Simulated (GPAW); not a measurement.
# Magnetic state of GdPd3 from several starts, part 2 of 2

Does GdPd3 prefer parallel or opposed moments, or none?

GPAW 26.7.0; PBE with U = 6 eV on Gd f; plane waves with GPAW's PAW setups, scalar-relativistic.

So far. Step 2 (Start 1: ferro +): After 14 cycles the largest moment stands at 6.95 μB.

The database entry behind the starting cell differs from later determinations by our own check (about 0.3 % short), so it need not match the best structure at ambient conditions.

### 3. Run 2 (antiferro q=(0,1/2,1/2) +-)

Reversing part of the moments tests the sign of the couplings between them.

The cell is doubled to 8 atoms to hold this order. Its mesh is chosen so that both cells sample the same points.

Contents of order2.py:

```python
import json
import numpy as np
from ase import Atoms
from ase.parallel import paropen, parprint
from gpaw import GPAW

atoms = Atoms(['Gd', 'Gd', 'Pd', 'Pd', 'Pd', 'Pd', 'Pd', 'Pd'],
    cell=[[4.08, 0.0, 0.0],
         [0.0, 8.16, 0.0],
         [0.0, 4.08, 4.08]],
    scaled_positions=[[0.0, 0.0, 0.0],
         [0.0, 0.5, 0.0],
         [0.0, 0.0, 0.5],
         [0.0, 0.5, 0.5],
         [0.5, 0.75, 0.5],
         [0.5, 0.25, 0.5],
         [0.5, 0.25, 0.0],
         [0.5, 0.75, 0.0]],
    pbc=True,
    magmoms=[7.0, -7.0, 0.0, 0.0, 0.0, 0.0, 0.0, 0.0])
atoms.calc = GPAW(mode={'name': 'pw', 'ecut': 700},
    xc='PBE',
    kpts={'size': (10, 5, 10), 'gamma': True},
    occupations={'name': 'fermi-dirac', 'width': 0.05},
    convergence={'density': 1e-05, 'energy': 1e-05},
    maxiter=200,
    setups={'Gd': ':f,6.0'},
    txt='order2.txt')
e = atoms.get_potential_energy(force_consistent=True)
res = {'free_energy': e, 'energy_sigma0': atoms.get_potential_energy(), 'fermi_energy': atoms.calc.get_fermi_level()}
res['moments'] = atoms.get_magnetic_moments().tolist()
res['total'] = atoms.get_magnetic_moment()
parprint('site moments (muB):', np.round(res['moments'], 3))
parprint(f"total moment: {res['total']:.3f} muB")
parprint(f'free energy: {e:.6f} eV')
atoms.calc.write('order2.gpw')
with paropen('results.json', 'w') as f:
    json.dump(res, f)
```

Run with:

```
$ OMP_NUM_THREADS=1 mpirun -n 4 gpaw python order2.py > order2.log
```

The log of the run:

```text
UserWarning: Initial realspace grid (25,50,36) inconsistent with symmetries.
UserWarning: Initial realspace grid (25,50,36) inconsistent with symmetries.
UserWarning: Initial realspace grid (25,50,36) inconsistent with symmetries.
UserWarning: Initial realspace grid (25,50,36) inconsistent with symmetries.
UserWarning: Using symmetrized grid: (25,50,50).

UserWarning: Using symmetrized grid: (25,50,50).

UserWarning: Using symmetrized grid: (25,50,50).

UserWarning: Using symmetrized grid: (25,50,50).

site moments (muB): [ 6.95 -6.95 -0.   -0.   -0.   -0.   -0.   -0.  ]
total moment: -0.000 muB
free energy: -56.947261 eV

--- order2.txt ---
Input parameters:
  mode=PW(ecut=700),
  convergence={'density': 1e-05, 'energy': 1e-05},
  kpts=MonkhorstPack(size=(10, 5, 10), gamma=True),
  maxiter=200,
  occupations=Occupations(name='fermi-dirac', width=0.05),
  setups={'Gd': ':f,6.0'},
  xc=XC(name='PBE')

Diagonalizing LCAO Hamiltonian
Converting LCAO to pw mode

                 Pd

           Pd
               Pd
        Pd      Pd
         Gd
             Pd

       Gd

Atoms  # Å, Bohr magnetons
|   | symbol |        x |        y |        z |    initial magnetic moments |
|---|--------|----------|----------|----------|-----------------------------|
| 0 |     Gd | 0.000000 | 0.000000 | 0.000000 | ( 0.0000,  0.0000,  7.0000) |
| 1 |     Gd | 0.000000 | 4.080000 | 0.000000 | ( 0.0000,  0.0000, -7.0000) |
| 2 |     Pd | 0.000000 | 2.040000 | 2.040000 | ( 0.0000,  0.0000,  0.0000) |
| 3 |     Pd | 0.000000 | 6.120000 | 2.040000 | ( 0.0000,  0.0000,  0.0000) |
| 4 |     Pd | 2.040000 | 8.160000 | 2.040000 | ( 0.0000,  0.0000,  0.0000) |
| 5 |     Pd | 2.040000 | 4.080000 | 2.040000 | ( 0.0000,  0.0000,  0.0000) |
| 6 |     Pd | 2.040000 | 2.040000 | 0.000000 | ( 0.0000,  0.0000,  0.0000) |
| 7 |     Pd | 2.040000 | 6.120000 | 0.000000 | ( 0.0000,  0.0000,  0.0000) |

Unit cell  # Å
| periodic |        x |        y |        z |  lengths |    angles |
|----------|----------|----------|----------|----------|-----------|
|      yes | 4.080000 | 0.000000 | 0.000000 | 4.080000 | 45.000000 |
|      yes | 0.000000 | 8.160000 | 0.000000 | 8.160000 | 90.000000 |
|      yes | 0.000000 | 4.080000 | 4.080000 | 5.769991 | 90.000000 |

Number of symmetries: 8

BZ-sampling:
  Number of BZ points: 500
  Number of IBZ points: 108

  Monkhorst-Pack size: [10, 5, 10]
  Monkhorst-Pack shift: [0.05, 0.0, 0.05]

Plane wave coefficients: 5748
Cutoff: 700.0 eV

Spin-components: 2 (collinear spins)
Bands:           84
Projectors:      52
Spin-degeneracy: 1
Datatype:        complex128

Parallelization:
  kpt:    4
  domain: 1
  band:   1

Density:
  Valence electrons: 132.0
  Components: 2
  Grid points: [25 50 50]
  Charge: 0.0  # |e|

Potential:
  Grid points: [25 50 50]

[... setups left out ...]
Reference energy: -1436768.092159  # eV

eigensolver:
  PPCG
  Converge bands: occupied
  niter=2

density mixing:
  MSR1-Mixer
  Pratt-step length: 0.05
  Maximum mixing coefficient: 0.75
  Old densities: 10
  SVD Regularization: 0.005
  Good broyden scale: 1.0
  Trust region scale: 1.0
  Backstep threshold: 4.0
  History deletion threshold: 6.0
  Fourier metric: weight=20.0, sigma=0.015

occupation numbers:
  Fermi-Dirac:
    width: 0.0500  # eV

poisson solver:
  ecut: 5600.0  # eV

xc functional:
  name: PBE with 2 nearest neighbor stencil

convergence criteria:
- Maximum integral of absolute [dens]ity change: 1e-05 electrons / valence electron
- Maximum [total energy] change in last 3 cyles: 1e-05 eV / valence electron
- Maximum integral of absolute [eigenst]ate change: 4e-08 eV^2 / valence electron
maximum number of iterations: 200

SCF iterations
|iter     |      energy | eigst |  dens |  magmom |
|---------|-------------|-------|-------|---------|
|iter:   1|  -71.997978 | +0.98 |       |  +0.0000|
|iter:   2|  -67.771719 | -0.46 | -0.87 |  +0.0000|
|iter:   3|  -56.943546 | +0.30 | -0.94 |  -0.0000|
|iter:   4|  -57.001931 | -0.87 | -1.71 |  -0.0000|
|iter:   5|  -56.920219 | -1.64 | -1.74 |  -0.0000|
|iter:   6|  -56.934429 | -2.35 | -2.24 |  -0.0000|
|iter:   7|  -56.934453 | -2.89 | -2.83 |  -0.0000|
|iter:   8|  -56.934916c| -3.38 | -3.20 |  -0.0000|
|iter:   9|  -56.935070c| -3.87 | -3.54 |  +0.0000|
|iter:  10|  -56.935087c| -4.33 | -3.75 |  -0.0000|
|iter:  11|  -56.935113c| -4.74 | -4.25 |  -0.0000|
|iter:  12|  -56.935123c| -5.15 | -4.71 |  -0.0000|
|iter:  13|  -56.935128c| -5.57 | -4.73 |  -0.0000|
|iter:  14|  -56.935129c| -5.95 | -5.31c|  -0.0000|
|iter:  15|  -56.935130c| -6.31 | -5.49c|  +0.0000|
|iter:  16|  -56.935129c| -6.68 | -5.60c|  -0.0000|
|iter:  17|  -56.935130c| -7.03 | -5.99c|  +0.0000|
|iter:  18|  -56.935130c| -7.40c| -6.04c|  -0.0000|

Converged in 18 steps
Energy contributions relative to reference atoms: (reference = -1436768.092159)

Energy contributions:
  Kinetic:          84.477009
  Coulomb:         -98.070283
  Zero:             -2.185600
  External:          0.000000
  Xc:              -41.144125
  Entropy:          -0.024262
  Spinorbit:         0.000000
  ----------------------------
  Free energy:     -56.947261
  Extrapolated:    -56.935130

dipole moment: (-69.733048, -139.465973, -69.732921)  # |e|*Ang

Total magnetic moment: (0.000000, 0.000000, -0.000000)

Local magnetic moments
|        x |        y |         z |
|----------|----------|-----------|
| 0.000000 | 0.000000 |  6.950114 |  # Gd   0
| 0.000000 | 0.000000 | -6.950114 |  # Gd   1
| 0.000000 | 0.000000 | -0.000000 |  # Pd   2
| 0.000000 | 0.000000 | -0.000000 |  # Pd   3
| 0.000000 | 0.000000 | -0.000000 |  # Pd   4
| 0.000000 | 0.000000 | -0.000000 |  # Pd   5
| 0.000000 | 0.000000 | -0.000000 |  # Pd   6
| 0.000000 | 0.000000 | -0.000000 |  # Pd   7

Fermi level: 10.443
Eigenvalues  # (at kpt = [0.000, 0.000, 0.000])
| band index |      eig [eV] | occ [0-1] |      eig [eV] | occ [0-1] |
|------------|---------------|-----------|---------------|-----------|
|          0 |       -39.387 |     1.000 |       -39.387 |     1.000 |
|        ... |               |           |               |           |
|         58 |         9.111 |     1.000 |         9.111 |     1.000 |
|         59 |         9.420 |     1.000 |         9.420 |     1.000 |
|         60 |         9.424 |     1.000 |         9.424 |     1.000 |
|         61 |         9.616 |     1.000 |         9.616 |     1.000 |
|         62 |         9.903 |     1.000 |         9.903 |     1.000 |
|         63 |        10.386 |     0.756 |        10.386 |     0.756 |
|         64 |        10.387 |     0.754 |        10.387 |     0.754 |
|         65 |        10.387 |     0.754 |        10.387 |     0.754 |
|         66 |        12.641 |     0.000 |        12.641 |     0.000 |
|         67 |        12.641 |     0.000 |        12.641 |     0.000 |
|         68 |        13.605 |     0.000 |        13.605 |     0.000 |
|         69 |        13.605 |     0.000 |        13.605 |     0.000 |
|         70 |        14.038 |     0.000 |        14.038 |     0.000 |
|         71 |        14.038 |     0.000 |        14.038 |     0.000 |
|         72 |        14.038 |     0.000 |        14.038 |     0.000 |
|         73 |        14.138 |     0.000 |        14.138 |     0.000 |
|        ... |               |           |               |           |
|         83 |        16.834 |     0.000 |        17.001 |     0.000 |

No gap
No difference between direct/indirect transitions
```

Elapsed: 18 min, on 4 MPI ranks of Arm Neoverse V2, shared host; peak memory 3.4 GiB; 72 min of CPU time.

Spin moment in the augmentation sphere by atom:

| atom | spin moment in the augmentation sphere (μB) |
| --- | --- |
| Gd1 | 6.95 |
| Gd2 | -6.95 |
| Pd3 | 0.00 |
| Pd4 | 0.00 |
| Pd5 | 0.00 |
| Pd6 | 0.00 |
| Pd7 | 0.00 |
| Pd8 | 0.00 |

Numbers from this step:

```
magnetization : 0 μB
final state   : antiferromagnetic
```

It lies 2.12 meV a seeded atom over the first start, and its largest moment is 6.95 μB against 6.95 μB.

### 4. Run 3 (no spin polarisation)

This run holds no moments, which gives a state to set the others against.

Contents of nospin.py:

```python
import json
import numpy as np
from ase import Atoms
from ase.parallel import paropen, parprint
from gpaw import GPAW

atoms = Atoms(['Gd', 'Pd', 'Pd', 'Pd'],
    cell=[[4.08, 0.0, 0.0],
         [0.0, 4.08, 0.0],
         [0.0, 0.0, 4.08]],
    scaled_positions=[[0.0, 0.0, 0.0],
         [0.0, 0.5, 0.5],
         [0.5, 0.0, 0.5],
         [0.5, 0.5, 0.0]],
    pbc=True)
atoms.calc = GPAW(mode={'name': 'pw', 'ecut': 700},
    xc='PBE',
    kpts={'size': (10, 10, 10), 'gamma': True},
    occupations={'name': 'fermi-dirac', 'width': 0.05},
    convergence={'density': 1e-05, 'energy': 1e-05},
    maxiter=200,
    setups={'Gd': ':f,6.0'},
    txt='nospin.txt')
e = atoms.get_potential_energy(force_consistent=True)
res = {'free_energy': e, 'energy_sigma0': atoms.get_potential_energy(), 'fermi_energy': atoms.calc.get_fermi_level()}
parprint(f'free energy: {e:.6f} eV')
atoms.calc.write('nospin.gpw')
with paropen('results.json', 'w') as f:
    json.dump(res, f)
```

Run with:

```
$ OMP_NUM_THREADS=1 mpirun -n 4 gpaw python nospin.py > nospin.log
```

The log of the run:

```text
free energy: -15.606361 eV

--- nospin.txt ---
Input parameters:
  mode=PW(ecut=700),
  convergence={'density': 1e-05, 'energy': 1e-05},
  kpts=MonkhorstPack(size=(10, 10, 10), gamma=True),
  maxiter=200,
  occupations=Occupations(name='fermi-dirac', width=0.05),
  setups={'Gd': ':f,6.0'},
  xc=XC(name='PBE')

Diagonalizing LCAO Hamiltonian
Converting LCAO to pw mode
    .---------.
   /|         |
  / |         |
[...]
|          0 |       -39.509 |     2.000 |
|        ... |               |           |
|         27 |         9.288 |     2.000 |
|         28 |         9.776 |     2.000 |
|         29 |        10.244 |     1.997 |
|         30 |        10.244 |     1.997 |
[...]
|         40 |        14.332 |     0.000 |
|         41 |        16.969 |     0.000 |
|         42 |        16.969 |     0.000 |
|         43 |        16.969 |     0.000 |

No gap
No difference between direct/indirect transitions

[key lines of the parts left out:]
Free energy:     -15.606361
Converged in 19 steps
dipole moment: (-34.883636, -34.883636, -34.883636)  # |e|*Ang
Fermi level: 10.568
```

It took 46 s on 4 MPI ranks; peak memory 0.99 GiB.

Read from the output:

```
final state : non-magnetic (no spin polarisation)
```

It lies 12869 meV a seeded atom over the first start.

### 5. Energies of the orders

These are free energies at a smearing of 0.05 eV, so its entropy term is in the differences. They are divided by the number of seeded atoms, so that cells of unlike size compare. Wavevectors q in the names are fractions of the reciprocal vectors of the first run's cell.

Orders:

| start | final state | typed order kept | energy over the lowest (meV a seeded atom) | largest site moment (μB) | net moment (μB a primitive cell) | mesh matched | CPU time (s) |
| --- | --- | --- | --- | --- | --- | --- | --- |
| ferro + | ferromagnetic | yes | 0 | 6.953 | 7.102 | yes | 292.1 |
| antiferro q=(0,1/2,1/2) +- | antiferromagnetic | yes | 2.118 | 6.95 | 0 | yes | 4322 |
| no spin polarisation | non-magnetic | - | 12869 | 0 | 0 | yes | 184.2 |

### 6. Results

- lowest state found: ferromagnetic (typed ferro +)
- largest site moment: 6.95 μB
- next state: antiferromagnetic, 2.12 meV a seeded atom higher
- run without spin seeds, over the lowest: 12869 meV a seeded atom

What this shows: The lowest state found is ferromagnetic, reached from the start ferro +, with moments up to 6.95 μB. The two lowest states lie so close that the mesh, the functional or spin–orbit coupling could swap them. Under a U a spinless open shell is left with part-filled orbitals, which the U penalises, so its energy is no clean measure of what the moments gain. This is the lowest of 3 finished starts, no proof of the ground state. The f shell is half filled, so the spin-only picture is fair.

[Logs and program files are shortened in this print: banners, set-up blocks, solver, clock and traceback lines can be left out without a mark of their own.]

[Logs are printed without paths, hosts, clocks, repeated set-up lines and the standing remarks that a program may print on its own settings, such as how far it seeks lower states.]

[Hosts, paths, dates, database ids (printed as entryN), source tags and the programs' standing remarks are cut or masked in the printed files.]

[Where a cell is said to come from a database of computed structures, the database is the Materials Project.]
